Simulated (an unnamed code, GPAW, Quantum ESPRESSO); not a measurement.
# Bands by layer and vacuum level of monolayer T-PbI2, part 3 of 3

Wanted: the bands by layer, the work function or ionisation potential, and valence spectra of monolayer T-PbI2. Spin–orbit coupling is left out of the bands unless a step names it.

unnamed code, Quantum ESPRESSO 7.5 and GPAW 26.7.0; DFT, LDA, plane-wave PAW, default files, scalar-relativistic (the session's first sound run).

So far, gap on the k-mesh (eV): step 2 (the crystal that the slab is cut from, LDA) 2.18; step 3 (relaxation, LDA) 2.21; step 4 (layer-resolved bands, DOS and potential, LDA) 2.21; step 5 (Quantum ESPRESSO: self-consistent run) 2.20.

### Step 7. Projected DOS and spectra

projwfc.x splits the states by atom and shell, which the spectra need, since each shell has its own cross section.

projwfc.in reads:

```
&projwfc
  prefix = 'pes'
  outdir = './tmp'
  filpdos = 'pes'
  ngauss = 0
  degauss = 0.00882
  DeltaE = 0.05
  Emin = -32.07
  Emax = 9.93
/
```

Started as:

```sh
$ OMP_NUM_THREADS=1 mpirun -n 8 projwfc.x -in projwfc.in > projwfc.out
```

Numbers from this step:

| Quantity | Value |
| --- | --- |
| gap from the DOS mesh | 2.205 eV |
| share of occupied states in no projected shell | 0.0025 of the occupied states in the window |

The DOS has structure finer than the step of the table below, so its rows give means over 1 eV, whole bins alone (the curve runs from -16.1 to 7.38 eV). Peaks (eV: height): total -15.7: 43.1, -11.2: 9.04, -0.7: 10.8, 6.2: 6.8; I 5p -2.2: 3.51, -1.7: 4.97, -0.7: 10.6, -0.1: 4.52; I 5s -11.2: 8.4; Pb 6s -7.3: 3.27, -6.7: 1.01, -0.1: 0.785; Pb 6p -1.7: 1.41, 3.7: 3.24, 4.2: 4.09, 4.6: 2.49.

DOS against E, zero at the valence-band maximum; means over each step; values in states/eV/cell:

| E (eV) | total | I 5p | I 5s | Pb 6s | Pb 6p | Pb 5d |
| --- | --- | --- | --- | --- | --- | --- |
| -15 | 0.167 | 1.5e-4 | 9.3e-5 | 0 | 1.4e-5 | 0.167 |
| -14 | 0 | 0 | 0 | 0 | 0 | 0 |
| -13 | 0 | 0 | 0 | 0 | 0 | 0 |
| -12 | 1.09 | 0.0120 | 0.911 | 0.0959 | 0.0754 | 0.00118 |
| -11 | 2.90 | 0.00440 | 2.66 | 0.0276 | 0.194 | 0.0223 |
| -10 | 0 | 0 | 0 | 0 | 0 | 0 |
| -9 | 0 | 0 | 0 | 0 | 0 | 0 |
| -8 | 0.0596 | 0.00942 | 0.00102 | 0.0490 | 0 | 0 |
| -7 | 1.90 | 0.285 | 0.137 | 1.48 | 1.8e-4 | 3.2e-4 |
| -6 | 0.0381 | 0.00539 | 0.00635 | 0.0263 | 0 | 0 |
| -5 | 0 | 0 | 0 | 0 | 0 | 0 |
| -4 | 0 | 0 | 0 | 0 | 0 | 0 |
| -3 | 1.29 | 0.861 | 0.0227 | 4.6e-4 | 0.400 | 6.3e-4 |
| -2 | 3.51 | 2.61 | 0.0404 | 0.00956 | 0.834 | 0.00207 |
| -1 | 5.18 | 4.90 | 0.0108 | 0.0302 | 0.200 | 0.0115 |
| 0 | 2.03 | 1.73 | 0.00114 | 0.276 | 0.00850 | 0.00117 |
| 1 | 0 | 0 | 0 | 0 | 0 | 0 |
| 2 | 0.0568 | 0.00144 | 0.00628 | 0 | 0.0476 | 0 |
| 3 | 1.40 | 0.239 | 0.0748 | 1.7e-4 | 1.03 | 8.5e-5 |
| 4 | 3.69 | 0.949 | 0.0868 | 2.4e-4 | 2.42 | 1.8e-4 |
| 5 | 0.860 | 0.270 | 0.0125 | 0 | 0.476 | 0 |
| 6 | 2.38 | 0.0143 | 6.0e-4 | 5.9e-4 | 0.0143 | 0 |

### Step 8. Quantum ESPRESSO: bands

bands.in reads:

```
&control
  calculation = 'bands'
  prefix = 'pes'
  outdir = './tmp'
  pseudo_dir = './pp'
  verbosity = 'high'
/
&system
  ibrav = 0
  nat = 3
  ntyp = 2
  ecutwfc = 40.0
  ecutrho = 200.0
  occupations = 'smearing'
  nbnd = 23
  smearing = 'fd'
  degauss = 0.00147
/
&electrons
  conv_thr = 3e-09
  mixing_beta = 0.3
  electron_maxstep = 120
  mixing_mode = 'local-TF'
  diago_full_acc = .true.
/
ATOMIC_SPECIES
I 126.9045 i_lda_v1.uspp.F.UPF
Pb 207.2000 pb_lda_v1.uspp.F.UPF
CELL_PARAMETERS angstrom
 4.631695548 0.000000000 0.000000000
 -2.315847774 4.011166007 0.000000000
 0.000000000 0.000000000 18.718766389
ATOMIC_POSITIONS crystal
I 0.000000000 0.000000000 0.592935169
Pb 0.666666667 0.333333333 0.499995757
I 0.333333333 0.666666667 0.407056345
K_POINTS crystal
48
 0.33333333 0.33333333 0.00000000 1
 0.31666667 0.31666667 0.00000000 1
 0.30000000 0.30000000 0.00000000 1
 0.28333333 0.28333333 0.00000000 1
 0.26666667 0.26666667 0.00000000 1
 0.25000000 0.25000000 0.00000000 1
 ! [... 40 more points ...]
 0.36666667 0.26666667 0.00000000 1
 0.35000000 0.30000000 0.00000000 1
```

Started as:

```sh
$ OMP_NUM_THREADS=1 mpirun -n 8 pw.x -nk 8 -in bands.in > bands.out
```

The run ended with an error.

### Step 9. GPAW, plane waves

This step: DFT, LDA, PAW datasets of GPAW, plane waves, scalar-relativistic (GPAW 26.7.0).

GPAW, with its own PAW datasets and plane waves, is a further check on the main run's cell.

run.py reads:

```python
import json
import numpy as np
from ase import Atoms
from ase.parallel import paropen
from gpaw import GPAW, PW, FermiDirac, Mixer, MixerDif, setup_paths

atoms = Atoms(['I', 'Pb', 'I'],
              cell=[[4.631696, 0.0, 0.0], [-2.315848, 4.011166, 0.0], [0.0, 0.0, 18.718766]],
              scaled_positions=[[0.0, 0.0, 0.592935], [0.666667, 0.333333, 0.499996], [0.333333, 0.666667, 0.407056]],
              pbc=(True, True, True))
params = dict(mode=PW(420),
              xc='LDA',
              kpts={'size': (6, 6, 1), 'gamma': True},
              occupations=FermiDirac(0.02),
              nbands=-9,
              maxiter=200,
              txt='gs.txt',
              mixer=Mixer(0.05, 8, 80))
atoms.calc = calc = GPAW(**params)
atoms.get_potential_energy()
ef = calc.get_fermi_level()
nk, ns = len(calc.get_ibz_k_points()), calc.get_number_of_spins()
out = dict(free=atoms.get_potential_energy(force_consistent=True), ef=ef, nel=calc.get_number_of_electrons(), cell=atoms.cell[:], frac=atoms.get_scaled_positions(wrap=False),
           eig=[[calc.get_eigenvalues(k, s) for k in range(nk)] for s in range(ns)], forces=atoms.get_forces(apply_constraint=False))
out['v'] = calc.get_electrostatic_potential().mean(axis=(0, 1))
out['site_potential'] = calc.get_atomic_electrostatic_potentials()
dos = calc.dos(shift_fermi_level=False)
e = ef + np.arange(-30, 12, 0.05)
out['e'], out['dos'] = e - ef, dos.raw_dos(e, width=0.12)
kpts = [[0.333333, 0.333333, 0.0], [0.316667, 0.316667, 0.0], [0.3, 0.3, 0.0], [0.283333, 0.283333, 0.0], ..., [0.35, 0.3, 0.0]]  # list cut here
bands = calc.fixed_density(kpts=kpts, symmetry='off', txt='bands.txt', convergence={'bands': -2})
out['band_e'] = [[bands.get_eigenvalues(k, s) for k in range(len(kpts))] for s in range(ns)]
bands.write('bands.gpw', mode='all')
with paropen('out.json', 'w') as f:
    json.dump(out, f, default=lambda a: a.tolist())
```

Started as:

```sh
$ OMP_NUM_THREADS=1 mpirun -n 8 gpaw python run.py > run.log
```

This step gave:

```yaml
free_energy: -10.05 eV
fermi_energy: -1.907 eV
gap_on_the_k_mesh: 2.187 eV
ionisation_potential_upper_face: 6.553 eV
upper_vacuum_level_less_the_lowest_empty_level_kohn_sham_affinity: 4.366 eV
ionisation_potential_lower_face: 6.553 eV
```

A(k,E), total over k along the path and E. Zero: valence-band maximum.

Values in eV⁻¹, 12 rows by 16 columns, each cell a mean:
```
0.13 0.12 0.12 0.14 0.16 0.44 0.94 0.72 0.22 0.18 0.36 0.82 0.93 0.66 0.17 0.13
2.60 2.34 1.82 1.13 0.43 0.12 0.10 0.11 0.17 1.04 1.73 1.79 1.84 1.82 2.28 2.58
0.17 0.48 1.03 1.69 2.15 1.87 1.77 1.81 1.94 1.51 1.01 0.96 0.93 0.95 0.51 0.16
0.04 0.04 0.05 0.09 0.34 0.94 0.97 0.99 0.85 0.36 0.13 0.09 0.08 0.06 0.04 0.04
0.04 0.05 0.05 0.05 0.06 0.08 0.10 0.09 0.07 0.06 0.05 0.04 0.04 0.04 0.04 0.04
0.85 0.87 0.88 0.88 0.88 0.54 0.21 0.34 0.79 0.76 0.34 0.16 0.13 0.20 0.67 0.85
1.92 1.90 1.95 2.17 2.75 3.67 5.04 4.48 2.82 2.22 2.58 2.69 2.70 2.59 2.11 1.92
0.69 1.08 1.33 1.97 2.00 1.51 0.46 0.91 2.04 2.28 1.92 1.88 1.82 1.68 1.10 0.69
2.22 1.87 1.66 0.78 0.13 0.06 0.05 0.06 0.09 0.56 0.99 0.99 0.96 1.19 1.80 2.22
0.07 0.07 0.05 0.04 0.03 0.02 0.02 0.02 0.03 0.03 0.05 0.08 0.10 0.09 0.08 0.07
0.02 0.02 0.02 0.02 0.01 0.01 0.02 0.02 0.01 0.02 0.02 0.02 0.02 0.02 0.02 0.02
0.01 0.01 0.01 0.01 0.01 0.02 0.10 0.05 0.01 0.01 0.01 0.01 0.01 0.01 0.01 0.01
```
Columns: k along the path (Å⁻¹) from 0 to 2.14; rows upwards: E (eV) from -6.20 to 5.85.

Peaks of A(k,E) at the labelled points: for each region the eleven nearest the zero at most, each over 6 % of that point's highest, and the highest may be left out; weight and spread sum the levels within three half widths or 0.3 eV, so near peaks share levels. Peaks of the spectral function, the first 40 of 63 rows:

| point | weight on | E (eV) | A (1/eV) | weight near the peak | rms spread of levels (eV) |
| --- | --- | --- | --- | --- | --- |
| K | total | -2.6 | 8.077 | 2 | 0 |
| K | total | -2.24 | 4.403 | 1 | 0 |
| K | total | -0.82 | 8.026 | 2 | 0 |
| K | total | 0 | 4.061 | 1 | 0 |
| K | total | 4.2 | 8.073 | 2 | 0 |
| K | total | 4.58 | 4.307 | 1 | 0 |
| K | top | -2.6 | 2.175 | 0.534 | 0 |
| K | top | -2.24 | 1.495 | 0.347 | 0 |
| K | top | -0.82 | 2.721 | 0.678 | 0 |
| K | top | 0 | 1.428 | 0.352 | 0 |
| K | top | 4.2 | 1.614 | 0.397 | 0 |
| K | top | 4.58 | 1.115 | 0.264 | 0 |
| K | middle | -2.6 | 1.955 | 0.493 | 0 |
| K | middle | -2.24 | 0.344 | 0.061 | 0 |
| K | middle | -0.82 | 0.872 | 0.216 | 0 |
| K | middle | 0 | 0.67 | 0.166 | 0 |
| K | middle | 4.2 | 3.368 | 0.848 | 0 |
| K | middle | 4.56 | 0.669 | 0.129 | 0 |
| Γ | total | -0.98 | 10.11 | 5 | 0.128 |
| Γ | total | -0.7 | 9.72 | 6 | 0.179 |
| Γ | total | -0.5 | 5.356 | 3 | 0.101 |
| Γ | total | 2.18 | 4.035 | 1 | 0 |
| Γ | total | 3.32 | 7.965 | 2 | 0 |
| Γ | total | 5.74 | 4.145 | 1 | 0 |
| Γ | top | -0.98 | 3.341 | 1.715 | 0.13 |
| Γ | top | -0.7 | 3.485 | 1.948 | 0.168 |
| Γ | top | -0.5 | 1.431 | 0.979 | 0.091 |
| Γ | top | 2.18 | 0.944 | 0.234 | 0 |
| Γ | top | 3.32 | 1.14 | 0.285 | 0 |
| Γ | top | 5.74 | 1.499 | 0.363 | 0 |
| Γ | middle | -0.98 | 1.21 | 0.497 | 0.115 |
| Γ | middle | -0.7 | 0.78 | 0.757 | 0.211 |
| Γ | middle | -0.48 | 1.13 | 0.383 | 0.1 |
| Γ | middle | 2.18 | 0.661 | 0.161 | 0 |
| Γ | middle | 3.32 | 3.887 | 0.98 | 0 |
| Γ | middle | 5.74 | 0.36 | 0.088 | 0 |
| M | total | -2.96 | 4.032 | 1 | 0 |
| M | total | -1.94 | 4.457 | 2 | 0.12 |
| M | total | -1.7 | 4.448 | 2 | 0.12 |
| M | total | -0.72 | 8.142 | 3 | 0.088 |

From the valence-band maximum. Table of planar mean, electrostatic potential by z:

| z (Å) | planar mean, electrostatic potential (eV) |
| --- | --- |
| 0.0 | 6.55 |
| 0.5 | 6.55 |
| 1.0 | 6.55 |
| 1.5 | 6.55 |
| 2.0 | 6.55 |
| 2.5 | 6.55 |
| 3.0 | 6.55 |
| 3.5 | 6.55 |
| 4.0 | 6.55 |
| 4.5 | 6.55 |
| 5.0 | 6.54 |
| 5.5 | 6.47 |
| 6.0 | 6.19 |
| 6.5 | 4.95 |
| 7.0 | 0.216 |
| 7.5 | -8.72 |
| 8.0 | -5.36 |
| 8.5 | -0.685 |
| 9.0 | -5.79 |
| 9.5 | -8.79 |
| 10.0 | -1.84 |
| 10.5 | -2.16 |
| 11.0 | -9.18 |
| 11.5 | -3.81 |
| 12.0 | 3.56 |
| 12.5 | 5.85 |
| 13.0 | 6.40 |
| 13.5 | 6.52 |
| 14.0 | 6.55 |
| 14.5 | 6.55 |
| 15.0 | 6.55 |
| 15.5 | 6.55 |
| 16.0 | 6.55 |
| 16.5 | 6.55 |
| 17.0 | 6.55 |
| 17.5 | 6.55 |
| 18.0 | 6.55 |
| 18.5 | 6.55 |

The DOS has structure finer than the step of the table below, so its rows give means over 0.5 eV, whole bins alone (the curve runs from -17.1 to 7.35 eV). Peaks (eV: height): -15.75: 44.1, -11.25: 8.97, -1.75: 6.71, -0.75: 10.7, 4.15: 6.66, 6.15: 6.94, 7.15: 7.04.

The DOS by E, zero at the valence-band maximum; means over each step:

| E (eV) | DOS (states/eV/cell) |
| --- | --- |
| -16.5 | 0 |
| -16.0 | 9.21 |
| -15.5 | 10.8 |
| -15.0 | 0 |
| -14.5 | 0 |
| -14.0 | 0 |
| -13.5 | 0 |
| -13.0 | 0 |
| -12.5 | 3.0e-4 |
| -12.0 | 0.862 |
| -11.5 | 4.32 |
| -11.0 | 2.81 |
| -10.5 | 0 |
| -10.0 | 0 |
| -9.5 | 0 |
| -9.0 | 0 |
| -8.5 | 0 |
| -8.0 | 0 |
| -7.5 | 1.16 |
| -7.0 | 2.12 |
| -6.5 | 0.720 |
| -6.0 | 0.00110 |
| -5.5 | 0 |
| -5.0 | 0 |
| -4.5 | 0 |
| -4.0 | 0 |
| -3.5 | 3.0e-4 |
| -3.0 | 1.23 |
| -2.5 | 3.00 |
| -2.0 | 3.78 |
| -1.5 | 2.90 |
| -1.0 | 5.34 |
| -0.5 | 4.85 |
| 0.0 | 2.90 |
| 0.5 | 0.00160 |
| 1.0 | 0 |
| 1.5 | 0 |
| 2.0 | 0.0840 |
| 2.5 | 0.336 |
| 3.0 | 1.37 |
| 3.5 | 3.20 |
| 4.0 | 3.97 |
| 4.5 | 2.99 |
| 5.0 | 0.0577 |
| 5.5 | 0.252 |
| 6.0 | 3.37 |
| 6.5 | 2.42 |
| 7.0 | 4.28 |

Levels are drawn here with a half width of 0.08 eV, so heights of A(k,E) don't compare between steps with other widths.

### Step 10. GPAW with atomic orbitals

This step: DFT, LDA, PAW datasets of GPAW, numerical atomic orbitals (LCAO), scalar-relativistic (GPAW 26.7.0).

An atomic-orbital basis pays off in large cells; this run shows what it costs in accuracy.

Changes to run.py since step 9:

```diff
@@ -10,3 +10,3 @@
               pbc=(True, True, True))
-params = dict(mode=PW(420),
+params = dict(mode='lcao',
               xc='LDA',
@@ -17,2 +17,4 @@
               txt='gs.txt',
+              basis='dzp',
+              h=0.2,
               mixer=Mixer(0.05, 8, 80))
@@ -30,3 +32,3 @@
 kpts = [[0.333333, 0.333333, 0.0], [0.316667, 0.316667, 0.0], [0.3, 0.3, 0.0], [0.283333, 0.283333, 0.0], ..., [0.35, 0.3, 0.0]]  # list cut here
-bands = calc.fixed_density(kpts=kpts, symmetry='off', txt='bands.txt', convergence={'bands': -2})
+bands = calc.fixed_density(kpts=kpts, symmetry='off', txt='bands.txt')
 out['band_e'] = [[bands.get_eigenvalues(k, s) for k in range(len(kpts))] for s in range(ns)]
```

Numbers from this step:

- free energy: -9.040 eV
- Fermi energy: -1.677 eV
- gap on the k-mesh: 2.264 eV
- ionisation potential, upper face: 6.295 eV
- upper vacuum level less the lowest empty level (Kohn–Sham affinity): 4.032 eV
- ionisation potential, lower face: 6.295 eV

A(k,E), total over k along the path and E. Zero: valence-band maximum.

Ten even steps from '0' (0.0 eV⁻¹) to '9' (6.7 eV⁻¹), each cell a mean:
```
000000332335444201232322200000
000000002310000232100000000000
000000000012222000000000000000
000000000000000000000000000000
000000000000000000000000000000
000000000000000000000000000000
000000000000000000000000000000
222211221100000011000000000122
111111111233333212333211233211
453333456889987666666688756664
011333343246666642000000000110
000132103510001334553222320000
123212452000000022012233333321
754453200000000000220000002347
111100000000000000002232332221
000000000000000000000000000000
000000000000000000000000000000
000000000000000000000000000000
000000000000000000000000000000
000000000000000000000000000000
000000000000000000000000000000
000000000000000000000000000000
```
Columns: k along the path (Å⁻¹) from 0 to 2.14; rows upwards: E (eV) from -6.16 to 3.43.

Peaks of A(k,E) at the labelled points: for each region the eleven nearest the zero at most, each over 6 % of that point's highest, and the highest may be left out; weight and spread sum the levels within three half widths or 0.3 eV, so near peaks share levels. Peaks of the spectral function, the first 40 of 45 rows:

| point | weight on | E (eV) | A (1/eV) | weight near the peak | rms spread of levels (eV) |
| --- | --- | --- | --- | --- | --- |
| K | total | -2.62 | 12.4 | 2 | 0 |
| K | total | -2.26 | 6.49 | 1 | 0 |
| K | total | -0.82 | 12.33 | 2 | 0 |
| K | total | 0 | 6.421 | 1 | 0 |
| K | top | -2.62 | 3.431 | 0.552 | 0 |
| K | top | -2.26 | 2.297 | 0.357 | 0 |
| K | top | -0.82 | 4.259 | 0.691 | 0 |
| K | top | 0 | 2.282 | 0.356 | 0 |
| K | middle | -2.62 | 2.545 | 0.414 | 0 |
| K | middle | -0.82 | 0.987 | 0.16 | 0 |
| K | middle | 0 | 0.927 | 0.145 | 0 |
| Γ | total | -0.98 | 13.76 | 5 | 0.116 |
| Γ | total | -0.72 | 14.58 | 6 | 0.19 |
| Γ | total | -0.42 | 6.863 | 1 | 0 |
| Γ | total | 2.26 | 6.346 | 1 | 0 |
| Γ | total | 3.36 | 12.75 | 2 | 0 |
| Γ | top | -0.98 | 4.45 | 1.662 | 0.118 |
| Γ | top | -0.72 | 5.144 | 1.882 | 0.174 |
| Γ | top | -0.42 | 1.576 | 0.22 | 0 |
| Γ | top | 2.26 | 1.402 | 0.221 | 0 |
| Γ | top | 3.36 | 1.65 | 0.258 | 0 |
| Γ | middle | -0.98 | 1.593 | 0.475 | 0.109 |
| Γ | middle | -0.82 | 1.151 | 0.475 | 0.109 |
| Γ | middle | -0.74 | 0.983 | 0.475 | 0.109 |
| Γ | middle | -0.42 | 1.66 | 0.255 | 0 |
| Γ | middle | 2.26 | 0.868 | 0.135 | 0 |
| Γ | middle | 3.36 | 6.37 | 1 | 0 |
| M | total | -3 | 6.391 | 1 | 0 |
| M | total | -1.98 | 6.42 | 2 | 0.136 |
| M | total | -1.7 | 6.628 | 2 | 0.136 |
| M | total | -0.74 | 12.74 | 3 | 0.109 |
| M | total | -0.5 | 6.943 | 3 | 0.109 |
| M | total | 3.36 | 6.158 | 1 | 0 |
| M | top | -3 | 1.758 | 0.275 | 0 |
| M | top | -1.98 | 1.751 | 0.561 | 0.136 |
| M | top | -1.7 | 1.912 | 0.561 | 0.136 |
| M | top | -0.74 | 4.359 | 0.997 | 0.107 |
| M | top | -0.5 | 2.171 | 0.997 | 0.107 |
| M | top | 3.36 | 1.217 | 0.198 | 0 |
| M | middle | -3 | 1.211 | 0.19 | 0 |

From the valence-band maximum. Table of planar mean, electrostatic potential by z:

| z (Å) | planar mean, electrostatic potential (eV) |
| --- | --- |
| 0.0 | 6.30 |
| 0.5 | 6.30 |
| 1.0 | 6.30 |
| 1.5 | 6.30 |
| 2.0 | 6.30 |
| 2.5 | 6.30 |
| 3.0 | 6.30 |
| 3.5 | 6.30 |
| 4.0 | 6.30 |
| 4.5 | 6.30 |
| 5.0 | 6.29 |
| 5.5 | 6.26 |
| 6.0 | 6.05 |
| 6.5 | 4.88 |
| 7.0 | 0.174 |
| 7.5 | -8.76 |
| 8.0 | -5.47 |
| 8.5 | -0.831 |
| 9.0 | -5.93 |
| 9.5 | -8.94 |
| 10.0 | -2.00 |
| 10.5 | -2.31 |
| 11.0 | -9.28 |
| 11.5 | -3.87 |
| 12.0 | 3.53 |
| 12.5 | 5.74 |
| 13.0 | 6.21 |
| 13.5 | 6.29 |
| 14.0 | 6.29 |
| 14.5 | 6.30 |
| 15.0 | 6.30 |
| 15.5 | 6.30 |
| 16.0 | 6.30 |
| 16.5 | 6.30 |
| 17.0 | 6.30 |
| 17.5 | 6.30 |
| 18.0 | 6.30 |
| 18.5 | 6.30 |

The DOS has structure finer than the step of the table below, so its rows give means over 0.5 eV, whole bins alone (the curve runs from -17.2 to 7.99 eV). Peaks (eV: height): -15.81: 43.0, -11.21: 9.17, -1.81: 6.85, -0.71: 12.3, 4.29: 6.52.

Table of DOS by E, zero at the valence-band maximum; means over each step:

E (eV), DOS (states/eV/cell) and a bar:
```
    -16.5        0.0 
    -16.0       15.4 ##############################
    -15.5        4.6 #########
    -15.0        0.0 
    -14.5        0.0 
    -14.0        0.0 
    -13.5        0.0 
    -13.0        0.0 
    -12.5        0.0 
    -12.0        0.9 ##
    -11.5        4.3 ########
    -11.0        2.8 #####
    -10.5        0.0 
    -10.0        0.0 
     -9.5        0.0 
     -9.0        0.0 
     -8.5        0.0 
     -8.0        0.0 
     -7.5        1.6 ###
     -7.0        1.8 ####
     -6.5        0.6 #
     -6.0        0.0 
     -5.5        0.0 
     -5.0        0.0 
     -4.5        0.0 
     -4.0        0.0 
     -3.5        0.0 
     -3.0        1.5 ###
     -2.5        2.9 ######
     -2.0        3.7 #######
     -1.5        2.9 ######
     -1.0        5.2 ##########
     -0.5        5.0 ##########
      0.0        2.9 ######
      0.5        0.0 
      1.0        0.0 
      1.5        0.0 
      2.0        0.0 
      2.5        0.2 
      3.0        1.1 ##
      3.5        2.9 ######
      4.0        3.2 ######
      4.5        3.5 #######
      5.0        1.1 ##
      5.5        0.0
```

Levels are drawn here with a half width of 0.05 eV, so heights of A(k,E) don't compare between steps with other widths.

### Step 11. Cross-check between programs

Same cell, functional and SCF mesh; potentials, basis and cutoffs are each program's own. Levels count from each run's own zero. The LCAO run uses a double-zeta polarised basis, which isn't converged: its levels can miss those of plane waves by tenths of an eV or more, filled ones included.

| quantity | unnamed code | QE | GPAW | GPAW LCAO |
| --- | --- | --- | --- | --- |
| ionisation potential, upper face (eV) | 6.56 | 6.57 | 6.55 | 6.30 |
| level at K (eV) | -2.57 | - | -2.59 | -2.61 |
| level at K (eV) | -2.21 | - | -2.24 | -2.27 |
| level at K (eV) | -0.80 | - | -0.82 | -0.81 |
| level at K (eV) | 0.00 | - | 0.00 | 0.00 |
| level at Γ (eV) | -0.96 | - | -0.98 | -0.98 |
| level at Γ (eV) | -0.85 | - | -0.87 | -0.82 |
| level at Γ (eV) | -0.68 | - | -0.70 | -0.73 |
| level at Γ (eV) | -0.48 | - | -0.48 | -0.42 |
| level at M (eV) | -1.68 | - | -1.70 | -1.70 |
| level at M (eV) | -0.73 | - | -0.74 | -0.73 |
| level at M (eV) | -0.69 | - | -0.70 | -0.73 |
| level at M (eV) | -0.54 | - | -0.54 | -0.50 |

### Step 12. Results

- ionisation potential: 6.56 eV
- electron affinity (Kohn–Sham): 4.35 eV

**Reading.** The valence top of monolayer T-PbI2 lies 6.56 eV below the vacuum and the lowest empty level 4.35 eV. The gap on the path is indirect, from K to Γ. At 21.2 eV the valence spectrum has its highest listed peaks within 9.75 eV at 0.1 eV (I 5p), 0.7 eV (I 5p), 1.8 eV (I 5p) and 2.2 eV (I 5p). At 1486.7 eV the valence spectrum has its highest listed peaks within 13 eV at 0.1 eV (I 5p), 0.7 eV (I 5p), 1.7 eV (I 5p), 2.2 eV (I 5p) and 11.3 eV (I 5s), and the deeper Pb 5d line at 15.7 eV is higher still (without the spin–orbit splitting that a measurement shows). The shell named is the one with most of the intensity, cross sections included, not always the one with most states there. The plane-wave programs agree on the ionisation potential, upper face to 0.02 eV. Over the 12 levels in this table, those of GPAW differ from the unnamed code's by 0.014 eV on average and 0.023 eV at most, matching each to the nearest level within 0.3 eV. Over the 12 levels in this table, those of GPAW LCAO differ from the unnamed code's by 0.032 eV on average and 0.055 eV at most, matching each to the nearest level within 0.3 eV. The structure comes from a computed Materials Project entry, not from a measurement. The in-plane lattice is the parent's, not this functional's own, and band edges are sensitive to such strain. Semilocal functionals put filled localised shells such as Pb 5d too near the top of the filled states. Spin–orbit coupling is left out, which matters for the heavy atoms here. The affinity uses the Kohn–Sham gap, which is too small, so the true affinity is lower and the true ionisation potential usually higher.

[Logs are printed without paths, hosts, clocks, repeated set-up lines and the standing remarks that a program may print on its own settings, such as how far it seeks lower states.]

[Hosts, paths, dates, database ids (printed as entryN), source tags and the programs' standing remarks are cut or masked in the printed files.]

[Maps of the electrostatic potential energy from the unnamed code leave out the sawtooth potential of an applied field or a dipole correction, so their vacuum need not be flat; work functions include it.]
